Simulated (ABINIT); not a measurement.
Two runs on Diamond (Fd-3m, 2 atoms a cell).

```cif
data_structure
_symmetry_space_group_name_H-M 'P 1'
_symmetry_Int_Tables_number 1
_cell_length_a 2.5221
_cell_length_b 2.5221
_cell_length_c 2.5221
_cell_angle_alpha 60.000
_cell_angle_beta 60.000
_cell_angle_gamma 60.000
_cell_volume 11.34
loop_
_atom_site_label
_atom_site_type_symbol
_atom_site_fract_x
_atom_site_fract_y
_atom_site_fract_z
_atom_site_occupancy
C1 C 0.00000 0.00000 0.00000 1
C2 C 0.25000 0.25000 0.25000 1
```

The cell and positions come from the Crystallography Open Database and are kept as given unless a step says otherwise.

The first (ABINIT, G0W0 on LDA, norm-conserving files, 6×6×6 mesh, 46 bands, screening to 264 eV, Godby-Needs plasmon pole) moved the gap on the mesh from 4.16 eV to 5.64 eV.

What gap does the second give (ABINIT, QSGW on LDA, norm-conserving files, 6×6×6 mesh, 46 bands, screening to 264 eV, Godby-Needs plasmon pole, carried to self-consistency)?

6.13 eV, that is +0.49 eV from the first. Updating levels and orbitals weakens the screening, and without vertex terms the gap overshoots.

The 6×6×6 mesh is coarse for this cell, which bears on the long-range parts of exchange and screening.

In the updated screening the q = 0 part is built from Kohn-Sham bands under a rigid shift, the other q from the quasiparticle levels.

Measured cost of this study's runs, whether or not they are used above (ABINIT, LDA, C, 2 atoms, cutoff 37 Ha), all on 4 MPI ranks of Arm Neoverse V1, shared host:

| run | k-mesh | bands | screening cutoff | frequencies | runs | wall time |
| --- | --- | --- | --- | --- | --- | --- |
| SCF | 10×10×10 | – | – | – | 1 | 3.6 s |
| states at fixed density | 6×6×6 | 54 | – | – | 1 | 4.9 s |
| screening | 6×6×6 | 46 | 9.7 Ha | plasmon pole | 1 | 8.6 s |
| G0W0 self-energy | 6×6×6 | 46 | 9.7 Ha | plasmon pole | 1 | 5.9 s |
| QSGW self-energy, one cycle | 6×6×6 | 46 | 9.7 Ha | plasmon pole | 5 | 2.4 min each |
| screening, one cycle | 6×6×6 | 46 | 9.7 Ha | plasmon pole | 8 | 1.6 to 9.1 s each |

Each time is that of one step. Some steps read the files of earlier runs, which need not all be listed here.

[Paths, hosts, dates, memory and timing lines, banners, echoed tables and standing remarks are left out of the program output.]

[Logs are printed without paths, hosts, clocks, repeated set-up lines and the standing remarks that a program may print on its own settings, such as how far it seeks lower states.]

[Runs of the session that timed out or met a known fault of the program may be left out.]

[Hosts, paths, dates, database ids (printed as entryN), source tags and the programs' standing remarks are cut or masked in the printed files.]

[G0W0 gaps are taken among the corrected bands and points alone; a level outside them can change the order at an edge.]

[Where the unnamed code stands beside ABINIT at settings called matched, ABINIT's density can come from a denser mesh and the files from another edition; pairs whose starting gaps differed by over 0.03 eV were left out, so agreement reads better than it is.]
